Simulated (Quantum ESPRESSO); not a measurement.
## Osmium (P6_3/mmc): functionals and potentials for phonons

Aim: how far do the phonons of Osmium (P6_3/mmc) hang on the functional and the potentials?

Method: DFT LDA, scalar-relativistic, plane waves, PseudoDojo norm-conserving pseudopotentials, in Quantum ESPRESSO 7.5.

### 1. Starting point

It takes space group P6_3/mmc (No. 194, hexagonal). The conventional cell has a = 2.734 Å, b = 2.734 Å, c = 4.320 Å, α = 90.00°, β = 90.00°, γ = 120.00°. Nearest to Os lie 12 Os at 2.68 to 2.73 Å.

### 2. A probe with smearing

A cheap run with smearing and empty bands tells whether the crystal has a gap, which decides between fixed occupations and smearing later on.

File probe.in:

```
 &control
    calculation='scf',
    prefix='x',
    outdir='./tmp',
    pseudo_dir='./pseudo',
    tprnfor=.true.,
    tstress=.true.,
    verbosity='high',
 /
 &system
    ibrav=0,
    nat=2,
    ntyp=1,
    ecutwfc=74.0,
    occupations='smearing',
    smearing='gaussian',
    degauss=0.01,
 /
 &electrons
    conv_thr=1.0d-07,
    mixing_beta=0.7,
    electron_maxstep=100,
 /
ATOMIC_SPECIES
 Os    190.2300  Os.upf
CELL_PARAMETERS angstrom
     2.734100000    0.000000000    0.000000000
    -1.367050000    2.367800056    0.000000000
     0.000000000    0.000000000    4.319700000
ATOMIC_POSITIONS crystal
 Os     0.333333333   0.666666667   0.250000000
 Os     0.666666667   0.333333333   0.750000000
K_POINTS automatic
 9 9 4 0 0 0
```

Launch:

```
$ OMP_NUM_THREADS=1 mpirun -n 4 pw.x -nk 4 -in probe.in > probe.out
```

The log of the run:

```text
[banners, grids, parts of the stress and lines that vanish by symmetry left out]
Program PWSCF v.7.5
     Message from routine setup:
     using ibrav=0 with symmetry is DISCOURAGED, use correct ibrav instead
[...]
kinetic-energy cutoff     =      74.0000  Ry
     charge density cutoff     =     296.0000  Ry
     scf convergence threshold =      1.0E-07
[...]
Exchange-correlation= SLA  PW   NOGX NOGC
                           (   1   4   0   0   0   0   0)
[...]
24 Sym. Ops., with inversion, found (12 have fractional translation)
[...]
(     0          1          0      )
                  (     0          0          1      )
[...]
(  0.0000000  1.0000000  0.0000000 )
                  (  0.0000000  0.0000000  1.0000000 )
[...]
(     0         -1          0      )       (  0.0000000 )
[...]
(  0.0000000  0.0000000  1.0000000 )
[...]
(    -1          0          0      )
                  (     0          0          1      )
[...]
( -0.8660254 -0.5000000  0.0000000 )
                  (  0.0000000  0.0000000  1.0000000 )
[...]
number of k points=    36  Gaussian smearing, width (Ry)=  0.0100
[...]
End of self-consistent calculation
[...]
the Fermi energy is    26.0212 ev
!    total energy              =    -405.10577363 Ry
[...]
convergence has been achieved in   5 iterations
[...]
atom    1 type  1   force =     0.00000000    0.00000000    0.00000000
     atom    2 type  1   force =     0.00000000   -0.00000000    0.00000000
[...]
Total force =     0.000000     Total SCF correction =     0.000000
[...]
total   stress  (Ry/bohr**3)                   (kbar)     P=      -95.45
[...]
XML data file, charge density, pseudopotentials, collected wavefunctions

   JOB DONE.
```

Run time: 5.4 s. Hardware: 4 MPI ranks of Intel Xeon at 2.70GHz, shared host.

This step gave:

```yaml
volume_per_atom: 13.98 Å³
pressure: -9.545 GPa
gap_on_the_k_mesh: 0 eV
```

No gap opens on this mesh, so smearing is kept; the start stands at -9.5 GPa.

### 3. Relaxing the cell and atoms

The relaxation runs at a cutoff a fifth above that of the response, since stress converges more slowly with the basis than frequencies do. Forces and stress are brought to rest with tight thresholds.

File relax.in:

```
 &control
    calculation='vc-relax',
    prefix='x',
    outdir='./tmp',
    pseudo_dir='./pseudo',
    tprnfor=.true.,
    tstress=.true.,
    forc_conv_thr=2.0d-05,
    etot_conv_thr=1.0d-07,
    nstep=40,
 /
 &system
    ibrav=0,
    nat=2,
    ntyp=1,
    ecutwfc=89,
    occupations='smearing',
    smearing='mv',
    degauss=0.02,
 /
 &electrons
    conv_thr=1.0d-11,
    mixing_beta=0.7,
    electron_maxstep=100,
 /
 &ions
 /
 &cell
    press_conv_thr=0.2,
 /
ATOMIC_SPECIES
 Os    190.2300  Os.upf
CELL_PARAMETERS angstrom
     2.734100000    0.000000000    0.000000000
    -1.367050000    2.367800056    0.000000000
     0.000000000    0.000000000    4.319700000
ATOMIC_POSITIONS crystal
 Os     0.333333333   0.666666667   0.250000000
 Os     0.666666667   0.333333333   0.750000000
K_POINTS automatic
 15 15 8 0 0 0
```

Launch:

```
$ OMP_NUM_THREADS=1 mpirun -n 4 pw.x -nk 4 -in relax.in > relax.out
```

The log of the run:

```text
[banners, grids, parts of the stress and lines that vanish by symmetry left out]
[banner, memory and clock lines left out]
Program PWSCF v.7.5

[...]
kinetic-energy cutoff     =      89.0000  Ry
     charge density cutoff     =     356.0000  Ry
     scf convergence threshold =      1.0E-11
[...]
energy convergence thresh.=      1.0E-07
     force convergence thresh. =      2.0E-05
     press convergence thresh. =      2.0E-01
     Exchange-correlation= SLA  PW   NOGX NOGC
                           (   1   4   0   0   0   0   0)
[...]
24 Sym. Ops., with inversion, found (12 have fractional translation)
[...]
number of k points=   135  Marzari-Vanderbilt smearing, width (Ry)=  0.0200
[...]
End of self-consistent calculation
[...]
the Fermi energy is    25.8920 ev
!    total energy              =    -405.10462639 Ry
[...]
convergence has been achieved in   8 iterations
[...]
atom    1 type  1   force =     0.00000000    0.00000000    0.00000000
     atom    2 type  1   force =     0.00000000    0.00000000    0.00000000
     Total force =     0.000000     Total SCF correction =     0.000000
[...]
total   stress  (Ry/bohr**3)                   (kbar)     P=      -97.37
[...]
number of bfgs steps    =   0
[...]
CELL_PARAMETERS (angstrom)
[...]
ATOMIC_POSITIONS (crystal)
Os               0.3333333330        0.6666666670        0.2500000000
Os               0.6666666670        0.3333333330        0.7500000000
[...]
New effective cutoffs (rho, wfc):  368.29   92.12
[...]
End of self-consistent calculation
[...]
the Fermi energy is    27.4990 ev
!    total energy              =    -405.10389985 Ry
[...]
convergence has been achieved in   5 iterations
[...]
atom    1 type  1   force =     0.00000000    0.00000000    0.00000000
     atom    2 type  1   force =     0.00000000    0.00000000    0.00000000
     Total force =     0.000000     Total SCF correction =     0.000000
[...]
total   stress  (Ry/bohr**3)                   (kbar)     P=      131.33
[...]
number of bfgs steps    =   1
[...]
CELL_PARAMETERS (angstrom)
[...]
ATOMIC_POSITIONS (crystal)
Os               0.3333333330        0.6666666670        0.2500000000
Os               0.6666666670        0.3333333330        0.7500000000
[...]
New effective cutoffs (rho, wfc):  361.38   90.37
[...]
End of self-consistent calculation
[...]
the Fermi energy is    26.5990 ev
!    total energy              =    -405.10606358 Ry
[...]
convergence has been achieved in   5 iterations
[...]
atom    1 type  1   force =     0.00000000    0.00000000    0.00000000
     atom    2 type  1   force =    -0.00000000   -0.00000000    0.00000000
     Total force =     0.000000     Total SCF correction =     0.000000
[...]
total   stress  (Ry/bohr**3)                   (kbar)     P=       -2.13
[...]
number of bfgs steps    =   1
[...]
CELL_PARAMETERS (angstrom)
[...]
ATOMIC_POSITIONS (crystal)
[...]
New effective cutoffs (rho, wfc):  361.31   90.38
[...]
End of self-consistent calculation
[...]
the Fermi energy is    26.6159 ev
!    total energy              =    -405.10606528 Ry
[...]
convergence has been achieved in   6 iterations
[...]
atom    1 type  1   force =    -0.00000000   -0.00000000    0.00000000
     atom    2 type  1   force =     0.00000000    0.00000000    0.00000000
     Total force =     0.000000     Total SCF correction =     0.000000
[...]
total   stress  (Ry/bohr**3)                   (kbar)     P=        0.11
[...]
number of bfgs steps    =   2
[...]
small trust_radius: resetting bfgs history
[...]
CELL_PARAMETERS (angstrom)
[...]
ATOMIC_POSITIONS (crystal)
[...]
New effective cutoffs (rho, wfc):  361.31   90.37
[...]
End of self-consistent calculation
[...]
the Fermi energy is    26.6141 ev
!    total energy              =    -405.10606528 Ry
[...]
convergence has been achieved in   4 iterations
[...]
atom    1 type  1   force =    -0.00000000   -0.00000000    0.00000000
     atom    2 type  1   force =     0.00000000    0.00000000    0.00000000
     Total force =     0.000000     Total SCF correction =     0.000000
[...]
total   stress  (Ry/bohr**3)                   (kbar)     P=       -0.13
[...]
bfgs converged in   5 scf cycles and   3 bfgs steps
[...]
End of BFGS Geometry Optimization
     Final enthalpy           =    -405.1060652805 Ry
     File ./tmp/x.bfgs deleted, as requested
[...]
CELL_PARAMETERS (angstrom)
[...]
ATOMIC_POSITIONS (crystal)
Os               0.3333333330        0.6666666670        0.2500000000
Os               0.6666666670        0.3333333330        0.7500000000
[...]
Final scf calculation at the relaxed structure.
[...]
kinetic-energy cutoff     =      89.0000  Ry
     charge density cutoff     =     356.0000  Ry
     scf convergence threshold =      1.0E-13
[...]
press convergence thresh. =      2.0E-01
     Exchange-correlation= SLA  PW   NOGX NOGC
                           (   1   4   0   0   0   0   0)
[...]
24 Sym. Ops., with inversion, found (12 have fractional translation)
[...]
number of k points=   135  Marzari-Vanderbilt smearing, width (Ry)=  0.0200
[...]
End of self-consistent calculation
[...]
the Fermi energy is    26.6141 ev
!    total energy              =    -405.10605942 Ry
[...]
convergence has been achieved in   9 iterations
[...]
atom    1 type  1   force =     0.00000000   -0.00000000   -0.00000000
     atom    2 type  1   force =    -0.00000000    0.00000000    0.00000000
     Total force =     0.000000     Total SCF correction =     0.000000
[...]
total   stress  (Ry/bohr**3)                   (kbar)     P=       -0.16
[...]
XML data file, charge density, pseudopotentials, collected wavefunctions
```

It took 1.7 min on 4 MPI ranks.

The steps of the relaxation:

| step | energy less that of the first step (eV) | largest force (eV/Å) | pressure (GPa) | volume (Å³) |
| --- | --- | --- | --- | --- |
| 1 | 0.0000 | 0.0000 | -9.74 | 27.96 |
| 2 | 0.0099 | 0.0000 | 13.13 | 26.60 |
| 3 | -0.0196 | 0.0000 | -0.21 | 27.35 |
| 4 | -0.0196 | 0.0000 | 0.01 | 27.33 |
| 5 | -0.0196 | 0.0000 | -0.01 | 27.34 |
| 6 | -0.0195 | 0.0000 | -0.02 | 27.34 |

| conventional cell, symmetrised | before | after | change |
| --- | --- | --- | --- |
| a (Å) | 2.734 | 2.713 | -0.8 % |
| b (Å) | 2.734 | 2.713 | -0.8 % |
| c (Å) | 4.320 | 4.288 | -0.7 % |
| volume (Å³/atom) | 13.98 | 13.67 | -2.3 % |

The relaxed structure:

```xyz
2
Lattice="2.7132 0.0000 0.0000 -1.3566 2.3497 0.0000 0.0000 0.0000 4.2876" Properties=species:S:1:pos:R:3 pbc="T T T"
Os    0.0000    1.5665    1.0719
Os    1.3566    0.7832    3.2157
```

The last row of the table of steps is pw.x's closing run on a basis chosen anew for the final cell, so its energy can jump.

Numbers from this step:

```yaml
volume_per_atom: 13.67 Å³
pressure: -0.016 GPa
```

The volume changes by -2.3 % from the cell with which this run began.

### 4. Self-consistent run for the response

Perturbation theory inherits every error of the wavefunctions, so the threshold is set near the limit of the arithmetic. Smearing stays on, as the first look found no gap above 0.3 eV.

File scf.in:

```
 &control
    calculation='scf',
    prefix='x',
    outdir='./tmp',
    pseudo_dir='./pseudo',
    tprnfor=.true.,
    tstress=.true.,
 /
 &system
    ibrav=0,
    nat=2,
    ntyp=1,
    ecutwfc=74.0,
    occupations='smearing',
    smearing='mv',
    degauss=0.02,
 /
 &electrons
    conv_thr=1.0d-12,
    mixing_beta=0.7,
    electron_maxstep=100,
 /
ATOMIC_SPECIES
 Os    190.2300  Os.upf
CELL_PARAMETERS angstrom
     2.713236644    0.000000000    0.000000000
    -1.356618322    2.349731861    0.000000000
     0.000000000    0.000000000    4.287612766
ATOMIC_POSITIONS crystal
 Os     0.333333333   0.666666667   0.250000000
 Os     0.666666667   0.333333333   0.750000000
K_POINTS automatic
 15 15 8 0 0 0
```

Launch:

```
$ OMP_NUM_THREADS=1 mpirun -n 4 pw.x -nk 4 -in scf.in > scf.out
```

The log of the run:

```text
[banners, grids, parts of the stress and lines that vanish by symmetry left out]
[banner, memory and clock lines left out]
Program PWSCF v.7.5

[...]
kinetic-energy cutoff     =      74.0000  Ry
     charge density cutoff     =     296.0000  Ry
     scf convergence threshold =      1.0E-12
[...]
Exchange-correlation= SLA  PW   NOGX NOGC
                           (   1   4   0   0   0   0   0)
[...]
24 Sym. Ops., with inversion, found (12 have fractional translation)
[...]
number of k points=   135  Marzari-Vanderbilt smearing, width (Ry)=  0.0200
[...]
End of self-consistent calculation
[...]
the Fermi energy is    26.6141 ev
!    total energy              =    -405.10599330 Ry
[...]
convergence has been achieved in   9 iterations
[...]
atom    1 type  1   force =     0.00000000   -0.00000000    0.00000000
     atom    2 type  1   force =     0.00000000    0.00000000    0.00000000
     Total force =     0.000000     Total SCF correction =     0.000000
[...]
total   stress  (Ry/bohr**3)                   (kbar)     P=       -0.10
[...]
XML data file, charge density, pseudopotentials, collected wavefunctions
```

Elapsed: 20 s, on 4 MPI ranks; 77 s of CPU time.

Numbers from this step:

```
pressure : -0.01033 GPa
```

The cell stands at -0.010 GPa, close enough for phonons.

### 5. Linear response at Γ

At q = 0 one unit cell holds all displacements; symmetry groups them into irreducible representations that are solved one by one. With smeared occupations no response to a homogeneous field can be asked.

File ph.in:

```
phonons
 &inputph
    prefix='x',
    outdir='./tmp',
    fildyn='g.dyn',
    tr2_ph=1.0d-18,
    alpha_mix(1)=0.4,
    nmix_ph=8,
 /
0.000000000000 0.000000000000 0.000000000000
```

Launch:

```
$ OMP_NUM_THREADS=1 mpirun -n 4 ph.x -nk 4 -in ph.in > ph.out
```

The log of the run:

```text
[banners, grids, parts of the stress and lines that vanish by symmetry left out]
[banner, memory and clock lines left out]
Program PHONON v.7.5

     ./tmp/x.save/

     IMPORTANT: XC functional enforced from input :
     Exchange-correlation= PW
                           (   1   4   0   0   0   0   0)
     Any further DFT definition will be discarded
     Please, verify this is what you really want

     G-vector sticks info

     Reading collected, re-writing distributed wavefunctions in ./tmp/

     Number and degeneracy of irreps per q-point
       N         xq(1)         xq(2)         xq(3)   N irreps
       1   0.000000000   0.000000000   0.000000000       4
        1   2   1   2

     Calculation of q =    0.0000000   0.0000000   0.0000000

     phonons

     bravais-lattice index     =            0
     lattice parameter (alat)  =       5.1273  a.u.
     unit-cell volume          =     184.4668 (a.u.)^3
     number of atoms/cell      =            2
     number of atomic types    =            1
     kinetic-energy cut-off    =      74.0000  Ry
     charge density cut-off    =     296.0000  Ry
     convergence threshold     =      1.0E-18
     beta                      =       0.4000
     number of iterations used =            8
     Exchange-correlation= PW
                           (   1   4   0   0   0   0   0)

     celldm(1)=    5.12727  celldm(2)=    0.00000  celldm(3)=    0.00000
     celldm(4)=    0.00000  celldm(5)=    0.00000  celldm(6)=    0.00000

     crystal axes: (cart. coord. in units of alat)
               a(1) = (  1.0000  0.0000  0.0000 )
               a(2) = ( -0.5000  0.8660  0.0000 )
               a(3) = (  0.0000  0.0000  1.5803 )

     reciprocal axes: (cart. coord. in units 2 pi/alat)
               b(1) = (  1.0000  0.5774 -0.0000 )
               b(2) = (  0.0000  1.1547  0.0000 )
               b(3) = (  0.0000 -0.0000  0.6328 )

     Atoms inside the unit cell:

     Cartesian axes

     site n.  atom      mass           positions (alat units)
        1  Os    190.2300   tau(    1) = (   -0.00000    0.57735    0.39506  )
        2  Os    190.2300   tau(    2) = (    0.50000    0.28868    1.18519  )

     Computing dynamical matrix for
                    q = (   0.0000000   0.0000000   0.0000000 )

     25 Sym.Ops. (with q -> -q+G )

     G cutoff =  197.1084  (  15843 G-vectors)     FFT grid: ( 30, 30, 48)

     number of k points=   135  Marzari-Vanderbilt smearing, width (Ry)=  0.0200

     PseudoPot. # 1 for Os read from file:
     ./pseudo/Os.upf
     Pseudo is Norm-conserving + core correction, Zval = 16.0
     Using radial grid of 1312 points,  8 beta functions with:
                l(1) =   0
                l(2) =   0
                l(3) =   1
                l(4) =   1
                l(5) =   2
                l(6) =   2
                l(7) =   3
                l(8) =   3

     Mode symmetry, D_6h(6/mmm) point group:

     Atomic displacements:
     There are    4 irreducible representations

     Representation     1      1 modes -  To be done

     Representation     2      2 modes -  To be done

     Representation     3      1 modes -  To be done

     Representation     4      2 modes -  To be done

     Alpha used in Ewald sum =   2.8000

     Representation #   1 mode #   1

     Self-consistent Calculation
      iter #   1   av.it.:   8.4
      thresh= 1.000E-02 alpha_mix =  0.400 |ddv_scf|^2 =  1.072E-03
      iter #   2   av.it.:   9.6
      thresh= 3.275E-03 alpha_mix =  0.400 |ddv_scf|^2 =  1.405E-04
      iter #   3   av.it.:   9.2
      thresh= 1.185E-03 alpha_mix =  0.400 |ddv_scf|^2 =  1.011E-07
      iter #   4   av.it.:  10.3
      thresh= 3.180E-05 alpha_mix =  0.400 |ddv_scf|^2 =  3.263E-09
      iter #   5   av.it.:  10.5
      thresh= 5.713E-06 alpha_mix =  0.400 |ddv_scf|^2 =  1.314E-10
      iter #   6   av.it.:  11.0
      thresh= 1.146E-06 alpha_mix =  0.400 |ddv_scf|^2 =  1.406E-12
      iter #   7   av.it.:  10.7
      thresh= 1.186E-07 alpha_mix =  0.400 |ddv_scf|^2 =  3.791E-14
      iter #   8   av.it.:  10.8
      thresh= 1.947E-08 alpha_mix =  0.400 |ddv_scf|^2 =  1.982E-15
      iter #   9   av.it.:  10.7
      thresh= 4.452E-09 alpha_mix =  0.400 |ddv_scf|^2 =  2.132E-18
      iter #  10   av.it.:  10.6
      thresh= 1.460E-10 alpha_mix =  0.400 |ddv_scf|^2 =  5.745E-19

     End of self-consistent calculation

     Convergence has been achieved

     Representation #   2 modes #   2   3

     Self-consistent Calculation
      iter #   1   av.it.:   7.8
      thresh= 1.000E-02 alpha_mix =  0.400 |ddv_scf|^2 =  6.663E-06
      iter #   2   av.it.:  10.7
      thresh= 2.581E-04 alpha_mix =  0.400 |ddv_scf|^2 =  6.143E-07
      iter #   3   av.it.:  11.3
      thresh= 7.837E-05 alpha_mix =  0.400 |ddv_scf|^2 =  4.960E-09
      iter #   4   av.it.:  12.1
      thresh= 7.042E-06 alpha_mix =  0.400 |ddv_scf|^2 =  7.400E-11
[...]
End of self-consistent calculation

     Convergence has been achieved

     Representation #   3 mode #   4

     Self-consistent Calculation
[...]
End of self-consistent calculation

     Convergence has been achieved

     Representation #   4 modes #   5   6

     Self-consistent Calculation
[...]
iter #   4   av.it.:  12.1
      thresh= 6.913E-06 alpha_mix =  0.400 |ddv_scf|^2 =  3.240E-11
      iter #   5   av.it.:  11.8
      thresh= 5.692E-07 alpha_mix =  0.400 |ddv_scf|^2 =  4.373E-12
      iter #   6   av.it.:  11.7
      thresh= 2.091E-07 alpha_mix =  0.400 |ddv_scf|^2 =  3.547E-13
      iter #   7   av.it.:  11.9
      thresh= 5.955E-08 alpha_mix =  0.400 |ddv_scf|^2 =  1.855E-15
      iter #   8   av.it.:  12.0
      thresh= 4.307E-09 alpha_mix =  0.400 |ddv_scf|^2 =  5.661E-17
      iter #   9   av.it.:  12.0
      thresh= 7.524E-10 alpha_mix =  0.400 |ddv_scf|^2 =  2.058E-18
      iter #  10   av.it.:  12.1
      thresh= 1.435E-10 alpha_mix =  0.400 |ddv_scf|^2 =  3.433E-21

     End of self-consistent calculation

     Convergence has been achieved

     Number of q in the star =    1
     List of q in the star:
          1   0.000000000   0.000000000   0.000000000

     Diagonalizing the dynamical matrix

     q = (    0.000000000   0.000000000   0.000000000 )

 **************************************************************************
     freq (    1) =       0.010445 [THz] =       0.348410 [cm-1]
     freq (    2) =       0.010445 [THz] =       0.348410 [cm-1]
     freq (    3) =       0.014504 [THz] =       0.483788 [cm-1]
     freq (    4) =       5.093769 [THz] =     169.909848 [cm-1]
     freq (    5) =       5.093769 [THz] =     169.909848 [cm-1]
     freq (    6) =       6.894260 [THz] =     229.967757 [cm-1]
 **************************************************************************

     Mode symmetry, D_6h(6/mmm) point group:

     freq (   1-   2) =          0.3  [cm-1]   --> E_1u            I
     freq (   3-   3) =          0.5  [cm-1]   --> A_2u            I
     freq (   4-   5) =        169.9  [cm-1]   --> E_2g            R
     freq (   6-   6) =        230.0  [cm-1]   --> B_1g
```

Run time: 5.1 min. Hardware: 4 MPI ranks.

Numbers from this step:

- largest acoustic frequency at the zone centre before the sum rule: 0.48 cm⁻¹
- highest optical zone-centre mode (no LO-TO term): 230.0 cm⁻¹
- lowest optical zone-centre mode: 169.9 cm⁻¹

The acoustic modes at Γ come out as far as 0.5 cm⁻¹ from zero, where they should vanish, a small numerical error.

(Part 1 of 3 ends here.)

[Host names and launcher messages were left out of these logs when they were recorded.]

[Logs are printed without paths, hosts, clocks, repeated set-up lines and the standing remarks that a program may print on its own settings, such as how far it seeks lower states.]

[Hosts, paths, dates, database ids (printed as entryN), source tags and the programs' standing remarks are cut or masked in the printed files.]
